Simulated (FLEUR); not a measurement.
**GdPd3: a list in the functional**

One start of GdPd3 is run at each set of the functional.

Main program and level: FLEUR MaX-R8.1; several functionals, all with U = 6.7 eV, J = 0.7 eV on Gd f; all-electron FLAPW, Dirac cores, scalar-relativistic bands.

Report form: the programs' logs are mostly left out.

The database entry behind the starting cell differs from later determinations by our own check (about 0.3 % short), so it need not match the best structure at ambient conditions.

**1. The starting structure**

It takes space group Pm-3m (No. 221, cubic). The conventional cell has a = 4.080 Å, b = 4.080 Å, c = 4.080 Å, α = 90.00°, β = 90.00°, γ = 90.00°. Nearest to Gd lie 12 Pd at 2.88 Å. Pd has 4 Gd at 2.88 Å and 8 Pd at 2.88 Å nearest. Farther neighbours are not listed.

**2. Set 1 (LDA (VWN)), start ferro +**

Each set takes another functional on the same cell and mesh.

The file n_mmp_mat seeds the f occupations with whole cubic orbitals by Hund's first rule, so that the U acts from the first pass. inpgen writes inp.xml from crystal.txt; cutoffs, mixing, functional, smearing and local orbitals are then set in the file. The k list default-1 (kpts.xml, not shown) is a Γ-centred 8×8×8 mesh; where the ranks do not divide the number of points, some are split in two of half the weight.

Input file inp.xml:

```
<?xml version="1.0" encoding="UTF-8" standalone="no"?>
<fleurInput fleurInputVersion="0.39">
   <comment>
      GdPd3
   </comment>
   <calculationSetup>
      <cutoffs Kmax="3.6" Gmax="10.8" GmaxXC="10.8" numbands="0"/>
      <scfLoop itmax="130" minDistance="0.0001" maxIterBroyd="15" imix="Anderson" alpha="0.05" precondParam="0.0" spinf="2.0" sdNocoIR="T"/>
      <coreElectrons ctail="T" frcor="F" kcrel="0" coretail_lmax="0"/>
      <xcFunctional name="vwn" relativisticCorrections="F"/>
      <magnetism jspins="2"/>
      <soc l_soc="F" theta="0.0" phi="0.0" spav="F"/>
      <expertModes spex="0" secvar="F"/>
      <geometryOptimization l_f="F" forcealpha="1.0" forcemix="BFGS" epsdisp="0.00001" epsforce="0.00001"/>
      <ldaU l_linMix="F" mixParam="0.05" spinf="1.0"/>
   </calculationSetup>
   <cell>
      <bzIntegration valenceElectrons="66.0" mode="hist" fermiSmearingEnergy="0.00183747">
         <kPointListSelection listName="default-1"/>
         <xi:include xmlns:xi="http://www.w3.org/2001/XInclude" href="kpts.xml"> </xi:include>
      </bzIntegration>
      <xi:include xmlns:xi="http://www.w3.org/2001/XInclude" href="sym.xml"> </xi:include>
      <bulkLattice scale="1.0">
         <bravaisMatrix>
            <row-1>    7.7100825883679995     0.0000000000000000     0.0000000000000000</row-1>
            <row-2>    0.0000000000000000     7.7100825883679995     0.0000000000000000</row-2>
            <row-3>    0.0000000000000000     0.0000000000000000     7.7100825883679995</row-3>
         </bravaisMatrix>
      </bulkLattice>
   </cell>
   <atomSpecies>
      <species name="Gadolinium7.000" element="Gd" atomicNumber="64">
         <mtSphere radius="2.66" gridPoints="879" logIncrement="0.015"/>
         <atomicCutoffs lmax="10" lnonsphr="8"/>
         <electronConfig flipSpins="F">
            <coreConfig>(1s1/2) (2s1/2) (2p1/2) (2p3/2) (3s1/2) (3p1/2) (3p3/2) (4s1/2) (3d3/2) (3d5/2) (4p1/2) (4p3/2) (4d3/2) (4d5/2)</coreConfig>
            <valenceConfig>(5s1/2) (5p1/2) (5p3/2) (6s1/2) (4f5/2) (4f7/2) (5d3/2) (5d5/2)</valenceConfig>
            <stateOccupation state="(4f5/2)" spinUp="2.5" spinDown="0.5"/>
            <stateOccupation state="(4f7/2)" spinUp="4.0" spinDown="0.0"/>
            <stateOccupation state="(5d3/2)" spinUp="0.4" spinDown="0.0"/>
            <stateOccupation state="(5d5/2)" spinUp="0.6" spinDown="0.0"/>
         </electronConfig>
         <energyParameters s="6" p="6" d="5" f="4"/>
         <ldaU l="3" U="6.7" J="0.7" l_amf="F"/>
         <lo type="SCLO" l="0" n="5" eDeriv="0"/>
         <lo type="SCLO" l="1" n="5" eDeriv="0"/>
      </species>
      <species name="Palladium (Pd)" element="Pd" atomicNumber="46">
         <mtSphere radius="2.66" gridPoints="879" logIncrement="0.015"/>
         <atomicCutoffs lmax="10" lnonsphr="8"/>
         <electronConfig flipSpins="F">
            <coreConfig>(1s1/2) (2s1/2) (2p1/2) (2p3/2) (3s1/2) (3p1/2) (3p3/2) (4s1/2) (3d3/2) (3d5/2)</coreConfig>
            <valenceConfig>(4p1/2) (4p3/2) (5s1/2) (4d3/2) (4d5/2)</valenceConfig>
            <stateOccupation state="(5s1/2)" spinUp="0.500000" spinDown="0.500000"/>
            <stateOccupation state="(4d3/2)" spinUp="1.800000" spinDown="1.800000"/>
            <stateOccupation state="(4d5/2)" spinUp="2.700000" spinDown="2.700000"/>
         </electronConfig>
         <energyParameters s="5" p="5" d="4" f="4"/>
         <lo type="SCLO" l="1" n="4" eDeriv="0"/>
      </species>
   </atomSpecies>
   <atomGroups>
      <atomGroup species="Gadolinium7.000">
         <relPos label="                   1">.0000000000 .0000000000 .0000000000</relPos>
         <force calculate="T" relaxXYZ="TTT"/>
      </atomGroup>
      <atomGroup species="Palladium (Pd)">
         <relPos label="                   2">.0000000000 1.000/2.000 1.000/2.000</relPos>
         <relPos label="                   3">1.000/2.000 .0000000000 1.000/2.000</relPos>
         <relPos label="                   4">1.000/2.000 1.000/2.000 .0000000000</relPos>
         <force calculate="T" relaxXYZ="TTT"/>
      </atomGroup>
   </atomGroups>
   <output dos="F" band="F" slice="F">
      <bandDOS minEnergy="-.5*Htr" maxEnergy="0.5*Htr" sigma="0.015" storeEVData="T"/>
      <plotting iplot="0" polar="F">
         <plot TwoD="T" vec1="  1.0  0.0  0.0" vec2="  0.0  1.0  0.0" vec3="  0.0  0.0  1.0" zero="  0.0  0.0  0.0" file="plot"/>
      </plotting>
      <moessbauerParams electricFieldGradient="F" isomerShift="F" coreHyperfine="F" valenceHyperfine="F"/>
   </output>
</fleurInput>
```

Input file crystal.txt:

```
GdPd3
&input film=F cartesian=F /
4.08000000000  0.00000000000  0.00000000000
0.00000000000  4.08000000000  0.00000000000
0.00000000000  0.00000000000  4.08000000000
1.8897261246
1.0 1.0 1.0

4
64 0.00000000000  0.00000000000  0.00000000000 : 7.000
46 0.00000000000  0.50000000000  0.50000000000
46 0.50000000000  0.00000000000  0.50000000000
46 0.50000000000  0.50000000000  0.00000000000

&kpt div1=8 div2=8 div3=8 gamma=T /
```

Run with:

```
> OMP_NUM_THREADS=1 inpgen -f crystal.txt > inpgen.log  # inp.xml is then edited as shown
> OMP_NUM_THREADS=1 mpirun -n 4 fleur_MPI > fleur.log
```

Elapsed: 41 s, on 4 MPI ranks of Arm Neoverse V1, shared host; peak memory 0.24 GiB.

Spin moment in the muffin-tin sphere by atom:

```csv
atom,spin moment in the muffin-tin sphere (μB)
Gd1,7.04
Pd2,-0.03
Pd3,-0.03
Pd4,-0.03
```

Numbers from this step:

| Property | Result |
| --- | --- |
| free energy | -718386.3278 eV |
| program's band gap on this mesh (in a metal only a level spacing) | 1.97e-4 eV |
| magnetization | 7.026 μB |
| final state | ferromagnetic |

After 19 cycles the largest moment stands at 7.04 μB.

**3. Set 2 (PBE), start ferro +**

Changes to inp.xml since step 2:

```diff
@@ -9,3 +9,3 @@
       <coreElectrons ctail="T" frcor="F" kcrel="0" coretail_lmax="0"/>
-      <xcFunctional name="vwn" relativisticCorrections="F"/>
+      <xcFunctional name="pbe" relativisticCorrections="F"/>
       <magnetism jspins="2"/>
```

crystal.txt is that of step 2.

Elapsed: 44 s, on 4 MPI ranks; peak memory 0.26 GiB; 2.9 min of CPU time.

Spin moment in the muffin-tin sphere by atom:

```csv
atom,spin moment in the muffin-tin sphere (μB)
Gd1,7.05
Pd2,-0.03
Pd3,-0.03
Pd4,-0.03
```

Numbers from this step:

| Item | Value |
| --- | --- |
| free energy | -718974.2110 eV |
| program's band gap on this mesh (in a metal only a level spacing) | 1.89e-4 eV |
| magnetization | 7.032 μB |
| final state | ferromagnetic |

The largest moment moves by +0.01 μB from set 1, at 1.1 times its CPU time.

**4. Set 3 (PBEsol), start ferro +**

Changes to inp.xml since step 3:

```diff
@@ -9,3 +9,3 @@
       <coreElectrons ctail="T" frcor="F" kcrel="0" coretail_lmax="0"/>
-      <xcFunctional name="pbe" relativisticCorrections="F"/>
+      <xcFunctional name="PBEs" relativisticCorrections="F"/>
       <magnetism jspins="2"/>
```

crystal.txt is that of step 3.

The job ended after 49 s (4 MPI ranks; peak memory 0.26 GiB; 3.3 min of CPU time).

This step gave:

| Property | Result |
| --- | --- |
| free energy | -718671.1670 eV |
| program's band gap on this mesh (in a metal only a level spacing) | 2.02e-4 eV |
| magnetization | 7.027 μB |
| final state | ferromagnetic |
| largest moment | 7.046 μB |

The largest moment is that of set 2, at 1.1 times its CPU time.

**5. Set 4 (revPBE), start ferro +**

Changes to inp.xml since step 4:

```diff
@@ -9,3 +9,3 @@
       <coreElectrons ctail="T" frcor="F" kcrel="0" coretail_lmax="0"/>
-      <xcFunctional name="PBEs" relativisticCorrections="F"/>
+      <xcFunctional name="rpbe" relativisticCorrections="F"/>
       <magnetism jspins="2"/>
```

crystal.txt is that of step 4.

Wall time 42 s (4 MPI ranks); peak memory 0.26 GiB.

Numbers from this step:

```yaml
free_energy: -718998.3933 eV
program_s_band_gap_on_this_mesh_in_a_metal_only_a_level_spacing: 1.88e-4 eV
magnetization: 7.035 μB
final_state: ferromagnetic
largest_moment: 7.048 μB
```

The largest moment is that of set 3, at 0.85 times its CPU time.

**6. Set 5 (Wu-Cohen GGA), start ferro +**

Changes to inp.xml since step 5:

```diff
@@ -9,3 +9,3 @@
       <coreElectrons ctail="T" frcor="F" kcrel="0" coretail_lmax="0"/>
-      <xcFunctional name="rpbe" relativisticCorrections="F"/>
+      <xcFunctional name="wc" relativisticCorrections="F"/>
       <magnetism jspins="2"/>
```

crystal.txt is that of step 5.

The job ended after 49 s (4 MPI ranks; peak memory 0.26 GiB; 3.3 min of CPU time).

Numbers from this step:

```yaml
free_energy: -718894.4957 eV
program_s_band_gap_on_this_mesh_in_a_metal_only_a_level_spacing: 1.97e-4 eV
magnetization: 7.027 μB
final_state: ferromagnetic
largest_moment: 7.049 μB
```

The largest moment is that of set 4, at 1.2 times its CPU time.

**7. Set 6 (PW91), start ferro +**

Changes to inp.xml since step 6:

```diff
@@ -9,3 +9,3 @@
       <coreElectrons ctail="T" frcor="F" kcrel="0" coretail_lmax="0"/>
-      <xcFunctional name="wc" relativisticCorrections="F"/>
+      <xcFunctional name="pw91" relativisticCorrections="F"/>
       <magnetism jspins="2"/>
```

crystal.txt is that of step 6.

It took 43 s on 4 MPI ranks; peak memory 0.26 GiB; 2.9 min of CPU time.

Read from the output:

```yaml
free_energy: -719075.7586 eV
program_s_band_gap_on_this_mesh_in_a_metal_only_a_level_spacing: 1.84e-4 eV
magnetization: 7.036 μB
final_state: ferromagnetic
largest_moment: 7.051 μB
```

The largest moment is that of set 5, at 0.87 times its CPU time.

**8. The sets together**

List, by row:

```csv
set,functional,state from the first start,"moment, first (μB)","CPU time (s), all starts"
1,LDA (VWN),ferromagnetic,7.041,163.6
2,PBE,ferromagnetic,7.048,176.5
3,PBEsol,ferromagnetic,7.046,195.1
4,revPBE,ferromagnetic,7.048,166.5
5,Wu-Cohen GGA,ferromagnetic,7.049,197.5
6,PW91,ferromagnetic,7.051,171.6
```

**9. Results**

* range of the moment in the table, first start: 7.04 to 7.05 μB
* range of CPU time: 2.7 min to 3.3 min

For the first start the functionals, all with the same U, give moments from 7.04 to 7.05 μB, so the functional hardly matters here; all use the same cell, so differences in their own lattice constants don't enter. Only the parallel order fits this cell, so the list says nothing of other orders. The f shell is half filled, so the spin-only picture is fair.

[Logs and program files are shortened in this print: banners, set-up blocks, solver, clock and traceback lines can be left out without a mark of their own.]

[Logs are printed without paths, hosts, clocks, repeated set-up lines and the standing remarks that a program may print on its own settings, such as how far it seeks lower states.]

[Hosts, paths, dates, database ids (printed as entryN), source tags and the programs' standing remarks are cut or masked in the printed files.]

[Where a cell is said to come from a database of computed structures, the database is the Materials Project.]
